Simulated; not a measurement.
# The antisite Zn_C in CaZnC2O6 (R-3) at charge 0, part 2 of 2

Wanted: the geometry of Zn_C at charge 0 in CaZnC2O6 (R-3), and the states that it brings. We take a cell of 80 host atoms with 1 C taken out and 1 Zn put in.

Plane-wave PAW DFT, PBEsol; relaxation and single points of a defect supercell.

So far: The starting structure; Geometry, PBEsol.

## 2. Geometry, PBEsol (continued)

Level of this step: plane-wave PAW DFT, PBEsol; relaxation of all atoms of a defect supercell.

Relaxation path:

```tsv
step	energy less that of the first step (eV)	largest force component (eV/Å)
1	0.0000	43.0748
2	-17.0837	13.4276
3	-20.7750	6.1505
4	-22.1656	1.6522
5	-22.1763	0.8366
6	-22.2369	0.5212
7	-22.4720	0.1607
8	-22.4885	0.2413
9	-22.5359	0.2446
10	-22.5757	0.1775
11	-22.5871	0.2393
12	-22.5990	0.1536
13	-22.6048	0.0495
14	-22.6054	0.0496
15	-22.6071	0.0200
16	-22.6072	0.0030
```

The atoms that moved most (Å, from the sites as typed, ahead of the random displacement, the mean shift of all atoms taken out):

```tsv
atom	dx	dy	dz	length
Zn13	0.001	0.000	0.866	0.866
O57	0.196	0.424	-0.140	0.487
O35	-0.464	-0.043	-0.138	0.486
O6	0.268	-0.381	-0.138	0.486
Ca71	0.045	-0.300	0.076	0.312
Ca21	0.237	0.189	0.076	0.312
Ca41	-0.281	0.111	0.076	0.312
O10	0.008	0.166	-0.111	0.200
```

The largest force component ends at 0.0030 eV/Å, within the tolerance of 0.02 eV/Å. The energy fell by 22.61 eV, counted from the randomly displaced start.

Neighbours of Zn13 at the end:

```tsv
atom	distance (Å)
O35	1.879
O6	1.879
O57	1.879
O10	2.271
O58	2.273
O39	2.274
Zn52	2.945
Zn2	2.945
Zn32	2.945
```

## 3. Levels and charges at this geometry

The relaxed structure is kept and the sampling changed to a 2×2×2 shifted mesh. This run also reports how far each state near the gap is spread.

The sampling is now a 2×2×2 shifted mesh.

Contents of q0.point/input.yaml:

```yaml
crystal:
  checkpoint: "../q0.relax_smeared.run"
  host: checkpoint
basis:
  ecutwfc: 420
  xc_grid: 2
hamiltonian:
  xc: pbesol
kpoints:
  mp_grid: { grid: [2, 2, 2], shift: [0.5, 0.5, 0.5] }
scf:
  occupations: { method: fermi_dirac, width: 0.01 }
  max_iter: 80
output:
  forces: true
  eigenvalues: true
  charged_corrections:
    epsilon: [3.38, 3.38, 2.61]
    static_epsilon: [10.54, 10.54, 8.61]
    defect_position: [0.378862, 0.378862, 0.878862]
  eigenstates: { localisation: true }
  populations: true
  band_densities: [{ bands: [v1, v1] }, { bands: [c1, c1] }]
  write_density: true
  write_potential: true
  volumetric_format: npy
checkpoint:
  read: "../q0.relax_smeared.run"
  write: "../q0.point.run"
  compress: false
  write_wavefunctions: false
  write_every: 100000
```

Command:

```console
$ dft run input.yaml --threads 4 --pin off --max-ram 7536MiB --backend cpu --events-out ev --progress --plain --runs-dir out
```

Numbers of over 12 decimals in the logs are rounded to 6 here.

The program printed:

```text
[...]
crystal.checkpoint: the structure is that of <dir>, a `relax` run, at its step 16: its result, under pbesol at a charge of 0 e; 80 atoms read, 0 with a starting moment; crystal.structure_sha256 for this input is
[...]
Crystal: 80 atoms, lattice volume = 851.613 Å³
Basis set: ecut = 420 eV, 16631 PW (Γ), exchange–correlation on 162×162×162 points (8 copies of the dense FFT grid, shifted against one another)
Bands: 348, of which v1, the nominal top of the filled ones, is band 268 counted from 1 (267 counted from 0)
Symmetry: 1 space group operations
[...]
k-points: 4 of 8 (time reversal used)
[...]
Stability of the state it starts from, as read at its close in the unpolarized treatment: not read negative (Ritz values of 1 − χ₀K, real part plus size of imaginary part, from 1.2 to 1.2, by its mixing steps under no symmetry)
[...]
iter 1 solved again at ethr=8.83e-6 eV; its pass at ethr=3.10e-3 eV (dr2=4.73e-2 eV) is discarded
[...]
SCF iter  33: F=-74523.892989 eV  HF=-74523.892989 eV  |F-HF|=6.50e-8  |Δ(HF+E_count)|=   7.57e-9  Δρ=3.03e-6  dr2=7.24e-8  ethr=1.87e-11  ⟨swp⟩=7.0  Hψ=7362  notcnv=0
SCF 1 converged in 33 iterations: F = -74523.892989 eV  dr2 = 7.24e-8
[...]
SCF converged after 33 iterations
Free energy (F): -74523.892989 eV
[...]
Internal energy: -74523.873846 eV  (E = F + TS)
E sigma→0 (E₀):  -74523.883418 eV
Entropy (-TS):   -0.019144 eV (-0.239 meV/atom)
Fermi energy:    6.040996 eV
[...]
--- Forces (eV/Å), atoms counted from 1 ---
  atom   1  Ca    -0.00110905    -0.04706894     0.00142786
  atom   2  Zn    -0.05272306     0.08722232     0.02141315
  [... 3 atoms left out ...]
  atom   6  O      0.04257590    -0.09740707    -0.03751605
  [... 3 atoms left out ...]
  atom  10  O     -0.00757772    -0.01192831     0.02256664
  [... 2 atoms left out ...]
  atom  13  Zn    -0.00161840    -0.00054925     0.03020217
  [... 7 atoms left out ...]
  atom  21  Ca     0.03432401     0.00596029     0.01798809
  [... 13 atoms left out ...]
  atom  35  O     -0.10543731     0.01261474    -0.03828888
  [... 3 atoms left out ...]
  atom  39  O     -0.00643246     0.01260383     0.02185661
  [... 1 atom left out ...]
  atom  41  Ca    -0.02370868     0.02502681     0.01717342
  [... 15 atoms left out ...]
  atom  57  O      0.06421328     0.08372560    -0.03851401
  atom  58  O      0.01374234    -0.00005517     0.02170901
  [... 12 atoms left out ...]
  atom  71  Ca    -0.01021205    -0.03231167     0.01776663
  [... 9 atoms left out ...]
  max |Σ_I F_I| component: 2.98e-5 eV/Å
--- Band table (eV) ---
[...]
[... further k-points left out ...]
--- Löwdin populations: 80 sites ---
  site symbol       q [e]
     0     Ca      8.2967
     1     Zn     10.4850
  [... 3 atoms left out ...]
     5      O      7.0590
  [... 3 atoms left out ...]
     9      O      6.6582
  [... 2 atoms left out ...]
    12     Zn     10.4313
  [... 7 atoms left out ...]
    20     Ca      8.3020
  [... 13 atoms left out ...]
    34      O      7.0587
  [... 3 atoms left out ...]
    38      O      6.6581
  [... 1 atom left out ...]
    40     Ca      8.3021
  [... 15 atoms left out ...]
    56      O      7.0594
    57      O      6.6582
  [... 12 atoms left out ...]
    70     Ca      8.3020
  [... 9 atoms left out ...]
  spilling = 0.010463 (of n_electrons = 536.000000)
--- Band densities, each state counted as filled ---
  window                                       electrons  max residual (eV)  cut levels
  bands: [v1, v1]                               2.000000             1.6e-9           0
  bands: [c1, c1]                               2.000000             8.1e-9           0
```

Run time: 93 s. Hardware: 4 threads of INTEL XEON PLATINUM 8581C at 2.30GHz (Emerald Rapids), shared host; peak memory 5.2 GiB; 5.9 min of CPU time.

The column dr2 measures how far the density is from self-consistency, as an energy; F and HF (Harris–Foulkes) agree once it is small.

Under PBEsol at a 2×2×2 shifted mesh the largest force component on this structure is 0.11 eV/Å, so it isn't at rest in these settings.

States next to the filling edge at the first k-point, on the run's own zero (eigenstates.tsv). The participation number counts the atoms that a state is spread over, of 80; bands count from 0.

```tsv
spin	band	energy (eV)	occupation	participation	largest share on	share
both	263	5.597	2.00	10.6	O6	0.17
both	264	5.638	2.00	24.9	O18	0.07
both	265	5.644	2.00	25.4	O19	0.07
both	266	5.854	2.00	9.6	O30	0.18
both	267	6.038	1.15	8.1	O6	0.21
both	268	6.039	1.09	8.2	O35	0.22
both	269	9.781	0.00	42.0	Zn62	0.07
both	270	10.045	0.00	48.4	Zn22	0.04
both	271	10.541	0.00	40.6	C14	0.08
both	272	10.609	0.00	12.3	C14	0.24
both	273	10.724	0.00	23.4	C44	0.12
```

Löwdin populations of the atoms near the centre, and their excess over far atoms of the same element, which can also hold differences between inequivalent host sites (the log counts sites from 0):

```tsv
atom	distance from the centre (Å)	electrons	excess
Zn13	0.86	10.431	-0.074
O35	1.58	7.059	0.411
O6	1.58	7.059	0.411
O57	1.59	7.059	0.412
Ca21	2.83	8.302	0.005
Ca71	2.84	8.302	0.005
Ca41	2.84	8.302	0.005
O39	2.90	6.658	0.011
```

Valence density in the ac plane at fractional y = 0.379, through the centre, with atoms of C and Zn and O within 0.45 Å of it. It is the smooth field of the valence electrons, not physical close to the nuclei.

Ten steps, logarithmic in the rise over the least value, from '0' (0 e/Å³) to '9' (16 e/Å³), each cell a mean:
```
0012211233335652110000013566421000
0000000011225997310000000235543100
0000000000012698521110000012454320
0001211000000235431111100001244432
1001232100000012221112221000013332
1101233310000001121111222100001122
0000122221000000111111112100000000
0000011211000000111100111100000000
0000011110000011221100111110001100
1100123321000111233211233210001111
1111135663100011133321246642000111
1111125786410000112221136875200011
0000002467642000000000013676531000
0000000134554310000000000245553100
0001110001345432000001000012454420
0001222100124443200012210000234542
1001233210001333311012222000013443
1100133321000012211001222100000122
1000012221000000010001122210000001
0000011111000000000000112110000000
0000111110000000000001111110001100
1111133321000111111101344310001111
1222234543111112112211357642000111
1233223454322211111111146775200001
```
Columns run along a (12.0 Å), rows up along c (12.0 Å). Atoms in or near the plane, at fractional coordinates: C at (0.37, 0.38), Zn at (0.41, 0.91), O at (0.25, 0.51), C at (0.88, 0.37), O at (0.75, 0.02), C at (0.88, 0.88), O at (0.75, 0.50).

Electrostatic potential energy in the ac plane at fractional y = 0.379, through the centre, with atoms of C and Zn and O within 0.45 Å of it. With pseudopotentials it is smooth inside the atoms' cores, unlike the true potential.

Values in eV, 13 rows by 16 columns, each cell a mean:
```
 10   4   3   8   7 -10 -28  -8   8   7   7   5 -17 -16   3  11
 11  10   9  10  11   7 -16 -26   0   9  10  10   7 -22 -31   3
 10  10   7  10  12  12  10   3   5   9   9  11  11   8  -6   0
 10  10   7   6  11  11   9   9  10  10   8   7  10  11  10   9
  7  10   9   7   9  11   8   2   2   9  10   7   8  10   9   7
  3   5   5 -13   4  11  10   5  -8  -1   7 -12   0  10  10   7
  8   5   7 -16 -29   3  10  11   7   3   7  -9 -33  -2  10  11
 11  10   9  10  -2 -28 -14   9  11  10  10  10   0 -25 -15   8
 10  10   7  10  10  -4 -28  -4  10  10   9  11  11  -2 -29  -9
  9  10   6   7  11  11   7   6  10   9   6   7  11  11   7   5
 10  11   9   8  10  11  10   8   9  10   7   3   8  11  11   9
  4   7   9   7   9  10  10   6   3   6   8   1   8  11  11   8
  3  -4   4  -7   1   1   4   8   4   1   5 -25 -19   9  11  10
```
Columns run along a (12.0 Å; values clipped at the 3rd and 97th percentile), rows up along c (12.0 Å). Atoms in or near the plane, at fractional coordinates: C at (0.37, 0.38), Zn at (0.41, 0.91), O at (0.25, 0.51), C at (0.88, 0.37), O at (0.75, 0.02), C at (0.88, 0.88), O at (0.75, 0.50).

From the caveats of place-levels on the PBEsol run of this state at a 2×2×2 shifted mesh, each cut to its opening words:

- charge 0: its displacements don't fall off away from the defect: farther atoms stand 0.078 Å off the host's places

## 4. Summary of results

```
charge                                                                 : 0
total moment                                                           : none, the run has no spin polarisation
energy over the lowest state of this charge, uncorrected               : 0.36 eV
energy gained in the first finished relaxation of this state as set up : 22.61 eV, from the randomly displaced start
largest displacement from the ideal sites                              : 0.87 Å
neighbours of Zn13                                                     : O 1.88, O 1.88, O 1.88, O 2.27, O 2.27, O 2.27 Å
move of Zn13 off its site                                              : 0.87 Å
states at the filling edge                                             : filled in part
```

In words: At charge 0 the cell relaxes by 22.61 eV from its start (a figure that depends in part on that start) in its first finished relaxation; after the last one (PBEsol) atoms stand up to 0.87 Å from the ideal sites. place-levels (PBEsol) holds charge 0 at 2 μB (lowest) and 0 μB (0.36 eV over the lowest), and puts (0/−1) at 1.03 eV above the valence top, with a gap of 4.05 eV. Another run of this charge, with another spin or start, lies 0.36 eV lower under PBEsol at a 2×2×2 shifted mesh, so this is not the ground state. The energy fell by 22.607 eV from the randomly displaced start; against the sites as typed, Zn13 ends farthest off, by 0.87 Å, once the mean shift is taken out. Zn13 ends 0.86 Å from where it was put, so the defect's name tells the start alone. Under PBEsol at a 2×2×2 shifted mesh, some levels at the filling edge are filled in part, under a smearing of 0.01 eV. Fixed occupations did not converge here, and a width of 0.01 eV did. Keep in mind: PBEsol makes the gap too small and tends to spread out bound carriers; force components of up to 0.11 eV/Å remain in a run at the final settings.

[Logs are printed without paths, hosts, clocks, repeated set-up lines and the standing remarks that a program may print on its own settings, such as how far it seeks lower states.]

[Hosts, paths, dates, database ids (printed as entryN), source tags and the programs' standing remarks are cut or masked in the printed files.]

[A defect's name tells the site on which it was built; relaxed atoms can leave that site.]

[For some hosts the program warned that the k-mesh of the response run may be too coarse for force constants and the static dielectric constant; such warnings are not shown here.]
